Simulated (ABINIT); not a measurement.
# AlP (P6_3mc): G0W0 with ABINIT, start to end, part 2 of 3

How does a plane-wave GW calculation on AlP (P6_3mc) run from the first input to the gap?

ABINIT 10.8.3; LDA and many-body steps on it, plane waves. Known limits of the many-body steps: not at the basis limit; coarse k mesh.

So far. Step 2 (Ground state): The gap is indirect, with the least direct gap 0.45 eV higher.

## Step 3: Bands along the symmetry lines

Level of this step: DFT, LDA, plane waves, norm-conserving pseudopotentials (ABINIT).

Levels along a band path, at the cheap level, show where the edges lie and whether the meshes to come will hold them.

Contents of run.abi:

```
acell 3*1.0 Angstrom
rprim 
  3.863482788917 0.000000000021 0.000000000000
  -1.931741394477 3.345874242275 0.000000000000
  0.000000000000 0.000000000000 6.341443150000
ntypat 2
znucl 13 15
natom 4
typat 1 1 2 2
xred 
  0.333333333333 0.666666666667 0.000069000000
  0.666666666667 0.333333333333 0.500069000000
  0.333333333333 0.666666666667 0.374931000000
  0.666666666667 0.333333333333 0.874931000000
pp_dirpath "pseudos"
pseudos "Al.upf, P.upf"
ecut 18
iscf -2
irdden 1
kptopt 0
nkpt 75
kpt 
  0.00000000 0.00000000 0.00000000
  0.06250000 0.00000000 0.00000000
  0.12500000 0.00000000 0.00000000
  0.18750000 0.00000000 0.00000000
  0.25000000 0.00000000 0.00000000
  0.31250000 0.00000000 0.00000000
  0.37500000 0.00000000 0.00000000
  0.43750000 0.00000000 0.00000000
  0.50000000 0.00000000 0.00000000
  0.47916667 0.04166667 0.00000000
  0.45833333 0.08333333 0.00000000
  0.43750000 0.12500000 0.00000000
  0.41666666 0.16666666 0.00000000
  0.39583333 0.20833333 0.00000000
  0.37500000 0.25000000 0.00000000
  0.35416666 0.29166666 0.00000000
  0.33333333 0.33333333 0.00000000
  0.29166666 0.29166666 0.00000000
  0.25000000 0.25000000 0.00000000
  0.20833333 0.20833333 0.00000000
  0.16666666 0.16666666 0.00000000
  0.12500000 0.12500000 0.00000000
  0.08333333 0.08333333 0.00000000
  0.04166667 0.04166667 0.00000000
  0.00000000 0.00000000 0.00000000
  0.00000000 0.00000000 0.06250000
  0.00000000 0.00000000 0.12500000
  0.00000000 0.00000000 0.18750000
  0.00000000 0.00000000 0.25000000
  0.00000000 0.00000000 0.31250000
  0.00000000 0.00000000 0.37500000
  0.00000000 0.00000000 0.43750000
  0.00000000 0.00000000 0.50000000
  0.06250000 0.00000000 0.50000000
  0.12500000 0.00000000 0.50000000
  0.18750000 0.00000000 0.50000000
  0.25000000 0.00000000 0.50000000
  0.31250000 0.00000000 0.50000000
  0.37500000 0.00000000 0.50000000
  0.43750000 0.00000000 0.50000000
  0.50000000 0.00000000 0.50000000
  0.47916667 0.04166667 0.50000000
  0.45833333 0.08333333 0.50000000
  0.43750000 0.12500000 0.50000000
  0.41666666 0.16666666 0.50000000
  0.39583333 0.20833333 0.50000000
  0.37500000 0.25000000 0.50000000
  0.35416666 0.29166666 0.50000000
  0.33333333 0.33333333 0.50000000
  0.29166666 0.29166666 0.50000000
  0.25000000 0.25000000 0.50000000
  0.20833333 0.20833333 0.50000000
  0.16666666 0.16666666 0.50000000
  0.12500000 0.12500000 0.50000000
  0.08333333 0.08333333 0.50000000
  0.04166667 0.04166667 0.50000000
  0.00000000 0.00000000 0.50000000
  0.50000000 0.00000000 0.50000000
  0.50000000 0.00000000 0.43750000
  0.50000000 0.00000000 0.37500000
  0.50000000 0.00000000 0.31250000
  0.50000000 0.00000000 0.25000000
  0.50000000 0.00000000 0.18750000
  0.50000000 0.00000000 0.12500000
  0.50000000 0.00000000 0.06250000
  0.50000000 -0.00000000 0.00000000
  0.33333333 0.33333333 0.50000000
  0.33333333 0.33333333 0.43750000
  0.33333333 0.33333333 0.37500000
  0.33333333 0.33333333 0.31250000
  0.33333333 0.33333333 0.25000000
  0.33333333 0.33333333 0.18750000
  0.33333333 0.33333333 0.12500000
  0.33333333 0.33333333 0.06250000
  0.33333333 0.33333333 0.00000000
istwfk *1
nband 19
nbdbuf 6
tolwfr 1e-07
nstep 50
prtwf 0
prtvol 0
indata_prefix "in"
outdata_prefix "out"
tmpdata_prefix "tmp"
```

Command:

```sh
> OMP_NUM_THREADS=1 mpirun -n 4 abinit run.abi > log
```

Numbers of over 12 decimals in the logs are rounded to 6 here.

Output:

```text
.Version 10.8.3 of ABINIT. v10.8.2 released Aug 2026.

 Symmetries : space group P6_3 m c (#186); Bravais hP (primitive hexag.)
[... echo of the input left out ...]
== DATASET  1 ==================================================================
-   mpi_nproc: 4, omp_nthreads: 1 (-1 if OMP is not activated)

--- !DatasetInfo
iteration_state: {dtset: 1, }
dimensions: {natom: 4, nkpt: 75, mband: 19, nsppol: 1, nspinor: 1, nspden: 1, mpw: 2045, }
cutoff_energies: {ecut:  18.0, pawecutdg:  -1.0, }
electrons: {nelect:   1.60000000E+01, charge:   0.00000000E+00, occopt:   1.00000000E+00, tsmear:   1.00000000E-02, }

 Real(R)+Recip(G) space primitive vectors, cartesian coordinates (Bohr,Bohr^-1):
 R(1)=  7.3009244  0.0000000  0.0000000  G(1)=  0.1369690  0.0790791  0.0000000
 R(2)= -3.6504622  6.3227860  0.0000000  G(2)=  0.0000000  0.1581581  0.0000000
 R(3)=  0.0000000  0.0000000 11.9835908  G(3)=  0.0000000  0.0000000  0.0834474
 Unit cell volume ucvol=  5.5318870E+02 bohr^3
 Angles (23,13,12)=  9.00000000E+01  9.00000000E+01  1.20000000E+02 degrees

 getcut: wavevector=  0.0000  0.0000  0.0000  ngfft=  30  30  48
         ecut(hartree)=     18.000   => boxcut(ratio)=   2.09726

--- Pseudopotential description ------------------------------------------------
- Al Generated using ONCVPSP code by D. R. Hamann
- 13.00000   3.00000  180309                  znucl, zion, pspdat
12 -1012 2 -1 1854                            pspcod,pspxc,lmax,lloc,mmax
     nproj     2     2     2
  pspatm : epsatm=    0.57439143
         --- l  ekb(1:nproj) -->
             0    5.725870    0.726131
             1    6.190420    0.914022
             2   -4.229503   -0.925599
 pspatm: atomic psp has been read  and splines computed

- P Generated using ONCVPSP code by D. R. Hamann
- 15.00000   5.00000  180309                  znucl, zion, pspdat
12 -1012 2 -1 1298                            pspcod,pspxc,lmax,lloc,mmax
     nproj     2     2     2
  pspatm : epsatm=    7.03163270
         --- l  ekb(1:nproj) -->
[...]
pspatm: atomic psp has been read  and splines computed

--------------------------------------------------------------------------------

================================================================================
 prteigrs : about to open file out_EIG
 Non-SCF case, kpt    1 (  0.00000  0.00000  0.00000), residuals and eigenvalues=
  6.32E-08  3.59E-08  3.95E-08  5.07E-08  5.26E-08  7.74E-08  1.87E-08  3.65E-08
  8.56E-08  5.03E-08  6.01E-08  4.85E-08  2.72E-08  8.12E-08  1.44E-07  6.69E-07
[...]
-2.7416E-01 -2.1250E-01 -5.6472E-02  1.1733E-01  1.1733E-01  1.4737E-01
  1.5160E-01  1.5160E-01  2.3453E-01  2.6361E-01  3.0418E-01  3.0418E-01
  3.2185E-01  3.6178E-01  3.6178E-01  4.1402E-01  4.1402E-01  4.8003E-01
  4.9641E-01
 Non-SCF case, kpt    2 (  0.06250  0.00000  0.00000), residuals and eigenvalues=
[...]
4.9386E-01
 Non-SCF case, kpt    3 (  0.12500  0.00000  0.00000), residuals and eigenvalues=
[...]
5.2951E-01
[...]
Non-SCF case, kpt   74 (  0.33333  0.33333  0.06250), residuals and eigenvalues=
[...]
4.8414E-01
 Non-SCF case, kpt   75 (  0.33333  0.33333  0.00000), residuals and eigenvalues=
[...]
5.5162E-02  6.1279E-02  2.2885E-01  3.7239E-01  3.7239E-01  3.7427E-01
  3.8796E-01  3.8796E-01  4.2825E-01  4.2825E-01  4.5099E-01  4.8329E-01
  4.8385E-01

--- !ResultsGS
iteration_state: {dtset: 1, }
comment   : Summary of ground state results
lattice_vectors:
- [  7.3009244,   0.0000000,   0.0000000, ]
- [ -3.6504622,   6.3227860,   0.0000000, ]
- [  0.0000000,   0.0000000,  11.9835908, ]
lattice_lengths: [   7.30092,    7.30092,   11.98359, ]
lattice_angles: [ 90.000,  90.000, 120.000, ] # degrees, (23, 13, 12)
lattice_volume:   5.5318870E+02
convergence: {deltae:  0.000E+00, res2:  0.000E+00, residm:  9.977E-08, diffor:  0.000E+00, }
etotal    :  -1.87230185E+01
entropy   :   0.00000000E+00
fermie    :   1.51598032E-01
cartesian_stress_tensor: null
pressure_GPa: null
xred      :
- [  3.3333E-01,   6.6667E-01,   6.9000E-05, Al]
- [  6.6667E-01,   3.3333E-01,   5.0007E-01, Al]
- [  3.3333E-01,   6.6667E-01,   3.7493E-01,  P]
- [  6.6667E-01,   3.3333E-01,   8.7493E-01,  P]
cartesian_forces: null
force_length_stats: {min: null, max: null, mean: null, }

 Integrated electronic density in atomic spheres:
 ------------------------------------------------
 Atom  Sphere_radius  Integrated_density
[...]
================================================================================

 ----iterations are completed or convergence reached----

 Mean square residual over all n,k,spin=   51.520E-09; max=  99.769E-09
 reduced coordinates (array xred) for    4 atoms
[...]
cartesian coordinates (angstrom) at end:
    1     -1.233e-11     2.230583     0.00043756
    2      1.931741     1.115291     3.171159
    3     -1.233e-11     2.230583     2.377604
    4      1.931741     1.115291     5.548325
 length scales=  1.889726125908  1.889726125908  1.889726125908 bohr
              =  1.000000000000  1.000000000000  1.000000000000 angstroms
 prteigrs : about to open file out_EIG
 Eigenvalues (hartree) for nkpt=  75  k points:
 kpt#   1, nband= 19, wtk=  1.00000, kpt=  0.0000  0.0000  0.0000 (reduced coord)
[...]
kpt#   2, nband= 19, wtk=  1.00000, kpt=  0.0625  0.0000  0.0000 (reduced coord)
[...]
kpt#   3, nband= 19, wtk=  1.00000, kpt=  0.1250  0.0000  0.0000 (reduced coord)
[...]
kpt#  74, nband= 19, wtk=  1.00000, kpt=  0.3333  0.3333  0.0625 (reduced coord)
[...]
0.45014    0.48329    0.48414
 kpt#  75, nband= 19, wtk=  1.00000, kpt=  0.3333  0.3333  0.0000 (reduced coord)
  -0.19496   -0.19496   -0.02009   -0.02009   -0.00073    0.05516    0.05516    0.06128
   0.22885    0.37239    0.37239    0.37427    0.38796    0.38796    0.42825    0.42825
   0.45099    0.48329    0.48385

== END DATASET(S) ==============================================================
================================================================================

 -outvars: echo values of variables after computation  --------
            nband          19
             nkpt          75
          spgroup         186
 [... the other variables as echoed above ...]

 Calculation completed.
```

The job ended after 12 s (4 MPI ranks of Arm Neoverse V1, shared host; peak memory 0.28 GiB; 48 s of CPU time).

Numbers from this step:

```
gap                        : 1.808 eV
k of the valence top       : 0, 0, 0
k of the conduction bottom : 0.5, 0, 0
least direct gap           : 2.257 eV
```

The gap is 1.808 eV, as in the run before at this level.

The electronic bands at the labelled points (eV, zero at the top of the highest filled band; v1 is the highest filled band, c1 the lowest empty one):

```csv
point,v4,v3,v2,v1,c1,c2,c3,c4
Γ,-0.93,-0.12,0.00,0.00,2.26,3.05,4.15,4.15
halfway,-2.50,-1.69,-0.74,-0.45,2.52,3.97,4.36,4.91
M,-3.54,-2.20,-2.07,-0.86,1.81,3.27,3.87,4.65
halfway,-3.55,-2.95,-2.16,-1.75,2.66,3.43,5.02,5.29
K,-4.15,-2.62,-2.62,-2.46,2.10,6.01,6.01,6.06
halfway,-3.04,-2.15,-1.00,-0.89,3.61,3.92,4.49,4.58
Γ,-0.93,-0.12,0.00,0.00,2.26,3.05,4.15,4.15
halfway,-0.82,-0.82,-0.16,-0.16,2.47,3.73,4.26,4.26
A,-0.51,-0.51,-0.51,-0.51,3.08,3.08,4.67,4.67
halfway,-1.97,-1.97,-1.17,-1.17,2.91,2.91,4.68,4.68
L,-1.67,-1.67,-1.64,-1.64,2.17,2.17,3.18,3.18
halfway,-2.76,-2.76,-1.36,-1.36,2.75,2.75,4.18,4.18
H,-3.49,-3.49,-1.24,-1.24,2.99,2.99,4.60,4.60
halfway,-1.97,-1.97,-1.68,-1.68,3.55,3.55,4.82,4.82
A,-0.51,-0.51,-0.51,-0.51,3.08,3.08,4.67,4.67
jump to L,-1.67,-1.67,-1.64,-1.64,2.17,2.17,3.18,3.18
halfway,-2.85,-2.05,-1.55,-1.13,2.02,2.19,3.98,4.58
M,-3.54,-2.20,-2.07,-0.86,1.81,3.27,3.87,4.65
jump to H,-3.49,-3.49,-1.24,-1.24,2.99,2.99,4.60,4.60
halfway,-3.97,-2.83,-1.94,-1.94,2.86,4.12,4.12,5.95
K,-4.15,-2.62,-2.62,-2.46,2.10,6.01,6.01,6.06
```

## Step 4: Empty states on the mesh, 3×3×2 mesh, 465 bands

The sums over transitions need many empty states on a uniform mesh; this step solves for them.

Contents of run.abi:

```
acell 3*1.0 Angstrom
rprim 
  3.863482788917 0.000000000021 0.000000000000
  -1.931741394477 3.345874242275 0.000000000000
  0.000000000000 0.000000000000 6.341443150000
ntypat 2
znucl 13 15
natom 4
typat 1 1 2 2
xred 
  0.333333333333 0.666666666667 0.000069000000
  0.666666666667 0.333333333333 0.500069000000
  0.333333333333 0.666666666667 0.374931000000
  0.666666666667 0.333333333333 0.874931000000
pp_dirpath "pseudos"
pseudos "Al.upf, P.upf"
ecut 18
ngkpt 3 3 2
nshiftk 1
shiftk 0 0 0
kptopt 1
chksymbreak 0
irdden 1
istwfk *1
nband 465
prtvol 0
optdriver 6
gwr_task "HDIAGO"
paral_kgb 0
occopt 1
indata_prefix "in"
outdata_prefix "out"
tmpdata_prefix "tmp"
```

Output:

```text
[banner, memory and clock lines left out]
.Version 10.8.3 of ABINIT. v10.8.2 released Aug 2026.

 Symmetries : space group P6_3 m c (#186); Bravais hP (primitive hexag.)
[... echo of the input left out ...]
== DATASET  1 ==================================================================
-   mpi_nproc: 4, omp_nthreads: 1 (-1 if OMP is not activated)

--- !DatasetInfo
iteration_state: {dtset: 1, }
dimensions: {natom: 4, nkpt: 6, mband: 465, nsppol: 1, nspinor: 1, nspden: 1, mpw: 2040, }
cutoff_energies: {ecut:  18.0, pawecutdg:  -1.0, }
electrons: {nelect:   1.60000000E+01, charge:   0.00000000E+00, occopt:   1.00000000E+00, tsmear:   1.00000000E-02, }

.Using double precision arithmetic; gwpc =  8

- Reading GS density from: in_DEN

--- Pseudopotential description ------------------------------------------------
- Al Generated using ONCVPSP code by D. R. Hamann
- 13.00000   3.00000  180309                  znucl, zion, pspdat
12 -1012 2 -1 1854                            pspcod,pspxc,lmax,lloc,mmax
     nproj     2     2     2
  pspatm : epsatm=    0.57439143
         --- l  ekb(1:nproj) -->
             0    5.725870    0.726131
             1    6.190420    0.914022
             2   -4.229503   -0.925599
 pspatm: atomic psp has been read  and splines computed

- P Generated using ONCVPSP code by D. R. Hamann
- 15.00000   5.00000  180309                  znucl, zion, pspdat
12 -1012 2 -1 1298                            pspcod,pspxc,lmax,lloc,mmax
     nproj     2     2     2
  pspatm : epsatm=    7.03163270
         --- l  ekb(1:nproj) -->
             0    6.795192    1.078292
             1    3.452929    0.907117
             2   -3.024864   -0.802189
 pspatm: atomic psp has been read  and splines computed

   2.43392772E+02                                ecore*ucvol(ha*bohr**3)

 Total charge density [el/Bohr^3]
)     Maximum=    1.2380E-01  at reduced coord.    0.8667    0.4333    0.9167
)     Minimum=    9.8850E-04  at reduced coord.    0.3333    0.6667    0.3750
   Integrated=    1.6000E+01

 === KS gaps after direct diagonalization ===
 Indirect band gap semiconductor
 Fundamental gap:     2.102 (eV)
   VBM:     4.125 (eV) at k: [ 0.0000E+00,  0.0000E+00,  0.0000E+00]
   CBM:     6.227 (eV) at k: [ 3.3333E-01,  3.3333E-01,  0.0000E+00]
 Direct gap:         2.257 (eV) at k: [ 0.0000E+00,  0.0000E+00,  0.0000E+00]

== END DATASET(S) ==============================================================

 -outvars: echo values of variables after computation  --------
           etotal      0.0000000000E+00
            nband         465
             nkpt           6
          spgroup         186
 [... the other variables as echoed above ...]

 Calculation completed.
```

It took 18 s on 4 MPI ranks; peak memory 1.1 GiB; 72 s of CPU time.

This step gave:

* gap: 2.102 eV
* k of the valence top: 0, 0, 0
* k of the conduction bottom: 0.3333, 0.3333, 0
* least direct gap: 2.257 eV
* k points computed: 6
* lowest point of the top converged band, above the valence top: 166.2159 eV

On this mesh the gap is 2.102 eV. The earlier step found 1.808 eV, so this mesh misses an edge.

## Step 5: Screening, 3×3×2 mesh, 457 bands, screening to 244.9 eV

The RPA dielectric matrix is built and inverted for each q.

This step: RPA screening on LDA, plane waves, norm-conserving pseudopotentials.

Edit run.abi of step 4 so:

```diff
@@ -22,10 +22,11 @@
 chksymbreak 0
-irdden 1
 istwfk *1
-nband 465
-prtvol 0
-optdriver 6
-gwr_task "HDIAGO"
-paral_kgb 0
 occopt 1
+irdwfk 1
+optdriver 3
+nband 457
+ecuteps 9
+inclvkb 2
+awtr 1
+symchi 1
 indata_prefix "in"
```

Output:

```text
.Version 10.8.3 of ABINIT. v10.8.2 released Aug 2026.

 Symmetries : space group P6_3 m c (#186); Bravais hP (primitive hexag.)
[... echo of the input left out ...]
== DATASET  1 ==================================================================
-   mpi_nproc: 4, omp_nthreads: 1 (-1 if OMP is not activated)

--- !DatasetInfo
iteration_state: {dtset: 1, }
dimensions: {natom: 4, nkpt: 6, mband: 457, nsppol: 1, nspinor: 1, nspden: 1, mpw: 2040, }
cutoff_energies: {ecut:  18.0, pawecutdg:  -1.0, }
electrons: {nelect:   1.60000000E+01, charge:   0.00000000E+00, occopt:   1.00000000E+00, tsmear:   1.00000000E-02, }

 SCREENING: Calculation of the susceptibility and dielectric matrices

 Based on a program developped by R.W. Godby, V. Olevano, G. Onida, and L. Reining.
 Incorporated in ABINIT by V. Olevano, G.-M. Rignanese, and M. Torrent.
.Using double precision arithmetic ; gwpc =  8

[... cell and pseudopotentials left out ...]
--------------------------------------------------------------------------------

 ==== K-mesh for the wavefunctions ====
 Number of points in the irreducible wedge :     6
[... list of points left out ...]
 Together with 12 symmetry operations and time-reversal symmetry
 yields    18 points in the full Brillouin Zone.

 ==== Q-mesh for the screening function ====
 Number of points in the irreducible wedge :     6
[... list of points left out ...]
 Together with 12 symmetry operations and time-reversal symmetry
 yields    18 points in the full Brillouin Zone.

 setmesh: FFT mesh size selected  =    24x   24x   40
          total number of points  =        23040

 vcoul_init : cutoff-mode = AUXILIARY_FUNCTION
 q-points for optical limit:   1
     1)      0.000010    0.000020    0.000030

- screening: taking advantage of time-reversal symmetry
- Maximum band index for partially occupied states nbvw = 8
- Remaining bands to be divided among processors   nbcw = 449
- Number of bands treated by each node ~112

 Number of electrons calculated from density =   16.0000; Expected =   16.0000
 average of density, n =  0.028923
 r_s =    2.0209
 omega_plasma =   16.4051 [eV]

 calculating chi0 at frequencies [eV] :
  1    0.000000E+00    0.000000E+00
  2    0.000000E+00    1.640510E+01

--------------------------------------------------------------------------------
  q-point number  1        q = ( 0.000000, 0.000000, 0.000000) [r.l.u.]
--------------------------------------------------------------------------------
[... chi0 elements left out ...]
 For q-point:  0.000010 0.000020 0.000030
  dielectric constant =  11.8831
  dielectric constant without local fields =  13.5864

  Average fulfillment of the sum rule on Im[epsilon] for q-point    1 :     93.88  [%]
[... wings left out ...]
  q-point number  2        q = ( 0.333333, 0.000000, 0.000000) [r.l.u.]
--------------------------------------------------------------------------------
[... chi0 elements left out ...]
  Average fulfillment of the sum rule on Im[epsilon] for q-point    2 :     94.10  [%]

 [... 4 further q-points ...]
```

The job ended after 85 s (4 MPI ranks; peak memory 1.5 GiB).

Numbers from this step:

- ε∞ with local fields, on this mesh, along the program's q direction: 11.88
- the same without local fields: 13.59
- plasma frequency: 16.41 eV
- plane waves in the screening matrix: 701

Local fields lower ε∞ by 13 %. On a Γ-centred mesh this coarse the value itself is usually too large, while a short band sum pulls it down.

(Continued in part 3 of 3.)

[Paths, hosts, dates, memory and timing lines, banners, echoed tables and standing remarks are left out of the program output.]

[Logs are printed without paths, hosts, clocks, repeated set-up lines and the standing remarks that a program may print on its own settings, such as how far it seeks lower states.]

[Runs of the session that timed out or met a known fault of the program may be left out.]

[Hosts, paths, dates, database ids (printed as entryN), source tags and the programs' standing remarks are cut or masked in the printed files.]

[G0W0 gaps are taken among the corrected bands and points alone; a level outside them can change the order at an edge.]

[Where the unnamed code stands beside ABINIT at settings called matched, ABINIT's density can come from a denser mesh and the files from another edition; pairs whose starting gaps differed by over 0.03 eV were left out, so agreement reads better than it is.]
